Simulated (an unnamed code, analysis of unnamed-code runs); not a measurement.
# V_Li in LiCl (Fm-3m), charge 0, part 2 of 2

How does the lattice of LiCl (Fm-3m) respond to V_Li at charge 0, and which states lie at the filling edge? The model is a cell of 54 host atoms with 1 Li taken out.

unnamed code; plane-wave PAW DFT, PBE; relaxation and single points of a defect supercell.

So far: The starting structure; Relaxation, PBE.

### Step 2. Relaxation, PBE (continued)

Level of this step: plane-wave PAW DFT, PBE; relaxation of all atoms of a defect supercell; PAW set soft_1 (unnamed code).

Relaxation path:

| step | energy less that of the first step (eV) | largest force component (eV/Å) |
| --- | --- | --- |
| 1 | 0.0000 | 0.3529 |
| 2 | -0.1978 | 0.1380 |
| 3 | -0.2824 | 0.0304 |
| 4 | -0.2843 | 0.0050 |

The atoms that moved most (Å, from the sites as typed, ahead of the random displacement):

| atom | dx | dy | dz | length |
| --- | --- | --- | --- | --- |
| Cl50 | 0.001 | 0.001 | 0.098 | 0.098 |
| Cl34 | 0.097 | 0.000 | 0.001 | 0.097 |
| Cl46 | 0.000 | 0.097 | 0.001 | 0.097 |
| Cl32 | 0.000 | -0.097 | 0.001 | 0.097 |
| Cl44 | -0.096 | 0.000 | 0.001 | 0.096 |
| Cl28 | 0.001 | 0.000 | -0.096 | 0.096 |
| Li39 | -0.054 | 0.001 | -0.051 | 0.074 |
| Li37 | 0.000 | 0.053 | -0.050 | 0.073 |

The largest force component ends at 0.0050 eV/Å, within the tolerance of 0.01 eV/Å. The energy fell by 0.28 eV, counted from the randomly displaced start.

The atoms nearest to the centre after the run:

| atom | distance (Å) |
| --- | --- |
| Cl44 | 2.670 |
| Cl28 | 2.670 |
| Cl46 | 2.670 |
| Cl32 | 2.672 |
| Cl34 | 2.672 |
| Cl50 | 2.673 |
| Li39 | 3.568 |
| Li9 | 3.568 |
| Li13 | 3.569 |
| Li45 | 3.569 |
| Li47 | 3.569 |
| Li37 | 3.569 |
| Li49 | 3.569 |
| Li15 | 3.570 |
| Li21 | 3.571 |
| Li35 | 3.571 |

### Step 3. Levels and charges at this geometry

The relaxed structure is kept and the sampling changed to a 2×2×2 shifted mesh. This run also reports how far each state near the gap is spread, and the spin density at the nuclei.

The sampling is now a 2×2×2 shifted mesh.

q0_M1.point/input.yaml

```yaml
crystal:
  checkpoint: "../q0_M1.relax_smeared.run"
  host: checkpoint
basis:
  ecutwfc: 420
  xc_grid: 2
hamiltonian:
  xc: pbe
  pseudopotentials: { kind: paw, paw: { folder: soft_1 } }
kpoints:
  mp_grid: { grid: [2, 2, 2], shift: [0.5, 0.5, 0.5] }
magnetization:
  spin_polarized: true
  initial_magnetization: 1
  spin_locking: { lock_magnetization: hard }
scf:
  occupations: { method: fermi_dirac, width: 0.01 }
  max_iter: 60
output:
  forces: true
  eigenvalues: true
  charged_corrections:
    epsilon: 3.15
    static_epsilon: 9.35
    defect_position: [0.666667, 0.666667, 0.333333]
  eigenstates: { localisation: true }
  populations: true
  efg: {}
  band_densities: [{ bands: [v1, v1] }, { bands: [c1, c1] }]
  write_density: true
  write_potential: true
  volumetric_format: npy
  elf: true
checkpoint:
  read: "../q0_M1.relax_smeared.run"
  write: "../q0_M1.point.run"
  compress: false
  write_wavefunctions: false
  write_every: 100000
```

Started as:

```
dft run input.yaml --threads 4 --pin off --max-ram 7536MiB --backend cpu --events-out ev --progress --plain --runs-dir out
```

Numbers of over 12 decimals in the logs are rounded to 6 here.

What it wrote:

```text
[...]
crystal.checkpoint: the structure is that of <dir>, a `relax` run, at its step 4: its result, under pbe at a charge of 0 e; 53 atoms read, 0 with a starting moment; crystal.structure_sha256 for this input is
[...]
Crystal: 53 atoms, lattice volume = 921.567 Å³
Basis set: ecut = 420 eV, 18053 PW (Γ), exchange–correlation on 150×150×150 points (8 copies of the dense FFT grid, shifted against one another)
Bands: 187, of which v1, the nominal top of the filled ones, is band 134 counted from 1 (133 counted from 0)
Symmetry: 1 space group operations
[...]
k-points: 4 of 8 (time reversal used)
[...]
Stability of the state it starts from, as read at its close in the collinear treatment: not read negative (Ritz values of 1 − χ₀K, real part plus size of imaginary part, from 0.98 to 1.1, by its mixing steps under no symmetry); [...]
Starting moments: Σ|m| = 1 μB on 53 of 53 sites; this step starts from the density that it was given
[...]
SCF iter   1: F=—  HF=-34562.119465 eV  |F-HF|=—  |Δ(HF+E_count)|=         —  Δρ=1.24e-3 (↑6.24e-4 ↓1.24e-3)  dr2=3.45e-2  dr2_m=2.45e-3  M=1.000 μB ∫|m|=1.032 μB  β_m=0.30  ethr=1.12e-5  ⟨swp⟩=11.8  Hψ=16056  notcnv=0  defer=127
[...]
spin=Collinear: Resta preconditioning applied to the charge; magnetization (m = ρ↑ − ρ↓) channel mixes plain (no charge-response kernel on spin).
SCF iter   2: F=—  HF=-34562.113571 eV  |F-HF|=—  |Δ(HF+E_count)|=   5.89e-3  Δρ=8.34e-4 (↑3.70e-4 ↓8.34e-4)  dr2=1.30e-2  dr2_m=1.28e-3  M=1.000 μB ∫|m|=1.032 μB  β_m=0.54  ethr=1.12e-5  ⟨swp⟩=1.0  Hψ=1728  notcnv=0  defer=169
[...]
SCF iter  11: F=-34562.111115 eV  HF=-34562.111115 eV  |F-HF|=2.59e-9  |Δ(HF+E_count)|=   2.74e-9  Δρ=3.47e-7 (↑1.04e-7 ↓3.47e-7)  dr2=3.79e-9  dr2_m=2.23e-10  M=1.000 μB ∫|m|=1.034 μB  ethr=1.54e-12  ⟨swp⟩=7.1  Hψ=6675  notcnv=0
SCF 1 converged in 11 iterations: F = -34562.111115 eV  dr2 = 3.79e-9
[...]
SCF converged after 11 iterations
[...]
Magnetization: 1.0000 μB (134.0000 up, 133.0000 down)
Absolute magnetization: 1.0340 μB (∫|ρ↑−ρ↓|, with the PAW one-centre terms)
[...]
Per-site moments (μB) at R_I (Å): [(0.000651785, 1.018888), (0.030935, 1.057062), (1.4467439572706675e-5, 1.056738), [... 50 left out ...]
Free energy (F): -34562.111115 eV
[...]
Internal energy: -34562.104760 eV  (E = F + TS)
E sigma→0 (E₀):  -34562.107938 eV
Entropy (-TS):   -0.006355 eV (-0.120 meV/atom)
Fermi energy:    1.486201 (↑ 4.729723, ↓ 1.485653) eV
[...]
--- Forces (eV/Å), atoms counted from 1 ---
  atom   1  Li     0.01191846     0.01121129     0.01012984
  atom   2  Cl    -0.00751961    -0.00730947     0.00438385
  [... 6 atoms left out ...]
  atom   9  Li     0.00919327    -0.00880080    -0.00025791
  [... 3 atoms left out ...]
  atom  13  Li     0.00686198     0.00040740    -0.01007078
  [... 14 atoms left out ...]
  atom  28  Cl     0.00587741     0.00566382     0.03345897
  [... 3 atoms left out ...]
  atom  32  Cl     0.00691349     0.03403877     0.00629656
  [... 1 atom left out ...]
  atom  34  Cl    -0.03479626    -0.00624660    -0.00696417
  [... 4 atoms left out ...]
  atom  39  Li     0.00850819    -0.00407772     0.00560395
  [... 4 atoms left out ...]
  atom  44  Cl     0.03426703     0.00665460     0.00642105
  atom  45  Li    -0.00469539     0.00398504    -0.00650366
  atom  46  Cl    -0.00544396    -0.03419526    -0.00666454
  [... 3 atoms left out ...]
  atom  50  Cl    -0.00824017    -0.00678311    -0.03689922
  [... 3 atoms left out ...]
  max |Σ_I F_I| component: 1.06e-5 eV/Å
--- PAW observables at the nuclei: V_zz in 10²¹ V/m², potentials from the cell's mean, atoms counted from 1 ---
  [... 16 lines on atoms farther from the defect left out ...]
  atom   9  Li V_zz =    +0.008104   η = 0.8792   by run symmetry: allowed
            electrostatic potential = -165.001815 V   contact ρ = 94.311633 e/Å³   contact ρ_s (e/Å³): all electrons -0.001734, valence -0.001703
  [... 6 lines on atoms farther from the defect left out ...]
  atom  13  Li V_zz =    +0.008159   η = 0.8823   by run symmetry: allowed
[...]
atom  28  Cl V_zz =    -1.723906   η = 0.1075   by run symmetry: allowed
[...]
atom  32  Cl V_zz =    -1.728940   η = 0.0769   by run symmetry: allowed
[...]
atom  34  Cl V_zz =    -1.707681   η = 0.0613   by run symmetry: allowed
[...]
atom  39  Li V_zz =    +0.010110   η = 0.9905   by run symmetry: allowed
[...]
atom  44  Cl V_zz =    -1.729678   η = 0.0655   by run symmetry: allowed
[...]
atom  45  Li V_zz =    -0.009397   η = 0.9584   by run symmetry: allowed
[...]
atom  46  Cl V_zz =    -1.707359   η = 0.0603   by run symmetry: allowed
[...]
atom  50  Cl V_zz =    -1.724447   η = 0.0420   by run symmetry: allowed
[...]
--- Band table (eV; the first three rows and the last of 8) ---
[...]
[... further k-points left out ...]
--- Löwdin populations: 53 sites ---
  site symbol       q [e]    m [muB]
     0     Li      2.3245    -0.0007
     1     Cl      7.5963     0.0372
  [... 6 atoms left out ...]
     8     Li      2.3194    -0.0007
  [... 3 atoms left out ...]
    12     Li      2.3194    -0.0007
  [... 14 atoms left out ...]
    27     Cl      7.5748     0.0765
  [... 3 atoms left out ...]
    31     Cl      7.5766     0.0739
  [... 1 atom left out ...]
    33     Cl      7.5773     0.0730
  [... 4 atoms left out ...]
    38     Li      2.3194    -0.0007
  [... 4 atoms left out ...]
    43     Cl      7.5765     0.0740
    44     Li      2.3195    -0.0007
    45     Cl      7.5768     0.0736
  [... 3 atoms left out ...]
    49     Cl      7.5792     0.0702
  [... 3 atoms left out ...]
  spilling = 0.005774 (of n_electrons = 267.000000)
--- Band densities, each state counted as filled ---
  window                                       electrons  max residual (eV)  cut levels
  bands: [v1, v1]                    1.000000 + 1.000000             4.3e-8           2
  bands: [c1, c1]                    1.000000 + 1.000000             4.4e-4           0
```

Run time: 2.4 min. Hardware: 4 threads of Arm Neoverse V1, shared host; peak memory 3.5 GiB.

Under PBE at a 2×2×2 shifted mesh the largest force component on this structure is 0.04 eV/Å.

States next to the filling edge at the first k-point, on the run's own zero (eigenstates.tsv). The participation number counts the atoms that a state is spread over, of 53; bands count from 0.

| spin | band | energy (eV) | occupation | participation | largest share on | share |
| --- | --- | --- | --- | --- | --- | --- |
| down | 126 | 1.290 | 1.00 | 18.5 | Cl28 | 0.09 |
| down | 127 | 1.304 | 1.00 | 25.8 | Cl36 | 0.05 |
| down | 128 | 1.332 | 1.00 | 18.8 | Cl6 | 0.13 |
| down | 129 | 1.333 | 1.00 | 18.7 | Cl6 | 0.13 |
| down | 130 | 1.434 | 0.99 | 13.0 | Cl50 | 0.16 |
| down | 131 | 1.434 | 0.99 | 13.0 | Cl46 | 0.16 |
| down | 132 | 1.494 | 0.30 | 23.3 | Cl28 | 0.08 |
| down | 133 | 1.495 | 0.29 | 23.2 | Cl32 | 0.09 |
| down | 134 | 8.012 | 0.00 | 51.7 | Cl6 | 0.03 |
| down | 135 | 8.349 | 0.00 | 52.0 | Li5 | 0.02 |
| down | 136 | 8.682 | 0.00 | 49.4 | Li5 | 0.03 |
| up | 128 | 1.297 | 1.00 | 19.5 | Cl6 | 0.13 |
| up | 129 | 1.298 | 1.00 | 19.4 | Cl6 | 0.13 |
| up | 130 | 1.357 | 1.00 | 16.0 | Cl50 | 0.14 |
| up | 131 | 1.357 | 1.00 | 16.0 | Cl32 | 0.11 |
| up | 132 | 1.437 | 1.00 | 27.6 | Cl50 | 0.07 |
| up | 133 | 1.437 | 1.00 | 27.5 | Cl46 | 0.06 |
| up | 134 | 8.004 | 0.00 | 51.8 | Cl6 | 0.03 |
| up | 135 | 8.345 | 0.00 | 52.0 | Li5 | 0.02 |
| up | 136 | 8.677 | 0.00 | 49.4 | Li5 | 0.03 |
| up | 137 | 8.726 | 0.00 | 47.2 | Cl48 | 0.03 |
| up | 138 | 8.726 | 0.00 | 47.2 | Cl38 | 0.03 |

Valence electrons by atom (Löwdin), nearest atoms first, with the excess over far atoms of the same element, which can also hold differences between inequivalent host sites (the log counts sites from 0):

| atom | distance from the centre (Å) | electrons | excess |
| --- | --- | --- | --- |
| Cl44 | 2.67 | 7.577 | -0.024 |
| Cl28 | 2.67 | 7.575 | -0.026 |
| Cl46 | 2.67 | 7.577 | -0.023 |
| Cl32 | 2.67 | 7.577 | -0.024 |
| Cl34 | 2.67 | 7.577 | -0.023 |
| Cl50 | 2.67 | 7.579 | -0.021 |
| Li39 | 3.57 | 2.319 | -0.003 |
| Li9 | 3.57 | 2.319 | -0.003 |

The largest moments in the atoms' spheres: Cl28 0.06, Cl44 0.06, Cl32 0.06, Cl46 0.06, Cl34 0.06, Cl50 0.05 μB.

Isotropic hyperfine couplings from the contact spin densities (Fermi contact term with core polarisation, no dipolar part), the largest:

| atom | isotope | distance from the centre (Å) | contact spin density (e/Å³) | A (MHz) |
| --- | --- | --- | --- | --- |
| Cl28 | 35Cl | 2.67 | 0.0239 | 1.6 |
| Cl44 | 35Cl | 2.67 | 0.0232 | 1.5 |
| Cl32 | 35Cl | 2.67 | 0.0231 | 1.5 |
| Cl46 | 35Cl | 2.67 | 0.0230 | 1.5 |
| Cl34 | 35Cl | 2.67 | 0.0228 | 1.5 |
| Cl50 | 35Cl | 2.67 | 0.0219 | 1.4 |
| Cl24 | 35Cl | 5.75 | 0.0117 | 0.8 |
| Cl12 | 35Cl | 5.75 | 0.0117 | 0.8 |
| Cl4 | 35Cl | 5.75 | 0.0114 | 0.7 |
| Cl2 | 35Cl | 5.75 | 0.0114 | 0.7 |

Spin density in the ac plane at fractional y = 0.667, through the centre, with atoms of Li within 0.45 Å of it.

Ten even steps from '_' (-1.03 × 1e-4 e/Å³) to '@' (7.21 × 1e-4 e/Å³), each cell a mean:
```
__..........__________....____......________..________________
__........::::::..______........::::::..............::::::..__
__..........::::::______....__..::--::..____........::----::__
__..::..____..::::..__..::::..__....::..____......__..::--::..
__..::::..____..::..__..::----..........____..::::..__......__
____..::::::........____..----::..............::--::..__....__
______....::........______................__....::::..........
________________....__________________..______________________
__..______....__________________....________..______......____
__........::--::..____________::====--..__________..::--::..__
____..__..::----::____________::++##**::____....____::====::__
__......__....::::______::::....--****==....----::____::::::__
__..::::..........____..--****==::--==--..::++%%##--____....__
__..::--::........______--**%%##==::::......==%%@@##--________
____................______::==++==::......__..--++++--..__....
____..________....____________........________........________
__......____......____________..::::....____......::::..______
__..........::::..______..__..==##%%++::........::==****--..__
____........::--::..__________::**@@%%==....::::::--++##**--__
____......__..::::..____....____..++**==....==++==::::--==::__
__..::--::..__....____..::--::..__..::..__..==####==..__....__
____::----::......______::====::..__________::++**++::________
____....::::........____....::::..____..______..--::..________
______________________________________________________________
```
Columns run along a (10.9 Å), rows up along c (10.9 Å). Atoms in or near the plane, at fractional coordinates: Li at (0.99, 0.01), Li at (0.99, 0.33), Li at (0.00, 0.67), Li at (0.33, 0.00), Li at (0.34, 0.33), Li at (0.34, 0.66), Li at (0.67, 0.01), Li at (0.67, 0.66).

ELF in the ac plane at fractional y = 0.667, through the centre, with atoms of Li within 0.45 Å of it. It is the smooth field of the valence electrons, not physical close to the nuclei.

Ten even steps from '_' (0.02 × 1e-1) to '@' (9.69 × 1e-1), each cell a mean:
```
%%++______________::##%%::______________==%%==______________==
________..::::::..____..______..::::..____________..::::..____
__________..----::____________..::--::..__________..::----..__
__......____..::::..____......__..::::..____......____::::..__
__..::--::..____..______::--::..____..______..----..____....__
____::----::____________..::--::..__________..::--::..________
::____........____::::____........____::::____........____..==
@@==______________##@@##..____________++@@%%..____________::@@
%%**______________::##@@--____________..##@@==______________==
....____..::::::..____::..____..::::..____::..____..::::..____
__________..----::____________..::--::..____________::----..__
__......____..::::______....______....______......____..::..__
__..::--::..____..______..::::..____________..::::..____....__
____::----::____________..::::..______________..::::..________
..____........____----..__......________________......____::==
@@--______________##@@##..________________________________==@@
@@**______________..##%%--__________________________________++
________..::::::..____..______..::....______________..::..____
__________..----::____________..::--::______________..::::..__
__......____..::::..____......__..::::..______..______..::..__
__..::--::..____..______::--::..____..______..::::..__________
____::----::____________..::--::..____________::--::..________
::____......______==--____........____--++::____......____--++
@@==______________%%@@**______________++@@@@::____________--@@
```
Columns run along a (10.9 Å), rows up along c (10.9 Å). Atoms in or near the plane, at fractional coordinates: Li at (0.99, 0.01), Li at (0.99, 0.33), Li at (0.00, 0.67), Li at (0.33, 0.00), Li at (0.34, 0.33), Li at (0.34, 0.66), Li at (0.67, 0.01), Li at (0.67, 0.66).

Valence density in the ac plane at fractional y = 0.667, through the centre, with atoms of Li within 0.45 Å of it. It is the smooth field of the valence electrons, not physical close to the nuclei.

Ten steps, logarithmic in the rise over the least value, from '0' (0.0 e/Å³) to '9' (6.5 e/Å³), each cell a mean:
```
8621111115884111111268611111126
2211111111232111111112211111111
1111111111111111111111111111111
1111111111111111111111111111111
1111111111111111111111111111111
1111111111111111111111111111111
4111111114421111111452111111136
9611111117983111111798311111159
9731111115895111111489611111126
3311111111343111111124311111111
1111111111111111111100111111111
1111111111111111111100111111111
1111111111111111000000111111111
1111111111111111000000011111111
4111111115631111000000000111146
9511111117984100000000000000169
9621111114885111000000000001137
2211111111132111110000000011111
1111111111111111111000000011111
1111111111111111111100000011111
1111111111111111111100111111111
1111111111111111111111111111111
5111111126521111111575111111157
9611111128982111111699511111169
```
Columns run along a (10.9 Å), rows up along c (10.9 Å). Atoms in or near the plane, at fractional coordinates: Li at (0.99, 0.01), Li at (0.99, 0.33), Li at (0.00, 0.67), Li at (0.33, 0.00), Li at (0.34, 0.33), Li at (0.34, 0.66), Li at (0.67, 0.01), Li at (0.67, 0.66).

From the caveats of place-levels on the PBE run of this state at a 2×2×2 shifted mesh, each cut to its opening words:

- charge 0 (1 μB): its alignment with the host at atomic sites is doubtful: the cell is too small to show whether the defect's potential has decayed: take a larger one

### Step 4. Outcome

```yaml
charge: 0
total_moment: 1.00 μB, locked in the input
energy_gained_in_the_first_finished_relaxation_of_this_state_as_set_up: 0.28 eV, from the randomly displaced start
largest_displacement_from_the_ideal_sites: 0.10 Å
atoms_nearest_to_the_centre: Cl 2.67, Cl 2.67, Cl 2.67, Cl 2.67, Cl 2.67, Cl 2.67 Å
states_at_the_filling_edge: filled in part
largest_moment_in_an_atom_s_sphere: 0.06 μB on Cl28; 5 others come within a tenth of that
```

In words: At charge 0 the cell relaxes by 0.28 eV from its start (a figure that depends in part on that start) in its first finished relaxation; after the last one (PBE) atoms stand up to 0.10 Å from the ideal sites. place-levels (PBE) holds charge 0 at 1 μB, and puts (0/−1) at 0.24 eV above the valence top, with a gap of 6.26 eV. The energy fell by 0.284 eV from the randomly displaced start; against the sites as typed, Cl50 ends farthest off, by 0.10 Å. Under PBE at a 2×2×2 shifted mesh, some levels at the filling edge are filled in part, under a smearing of 0.01 eV. Under PBE the spin or a carrier reads as spread out; as far as it is, those hyperfine couplings shrink as the cell grows and aren't those of a centre alone. Keep in mind: PBE makes the gap too small and tends to spread out bound carriers.

[Logs are printed without paths, hosts, clocks, repeated set-up lines and the standing remarks that a program may print on its own settings, such as how far it seeks lower states.]

[Hosts, paths, dates, database ids (printed as entryN), source tags and the programs' standing remarks are cut or masked in the printed files.]

[A defect's name tells the site on which it was built; relaxed atoms can leave that site.]

[For some hosts the program warned that the k-mesh of the response run may be too coarse for force constants and the static dielectric constant; such warnings are not shown here.]
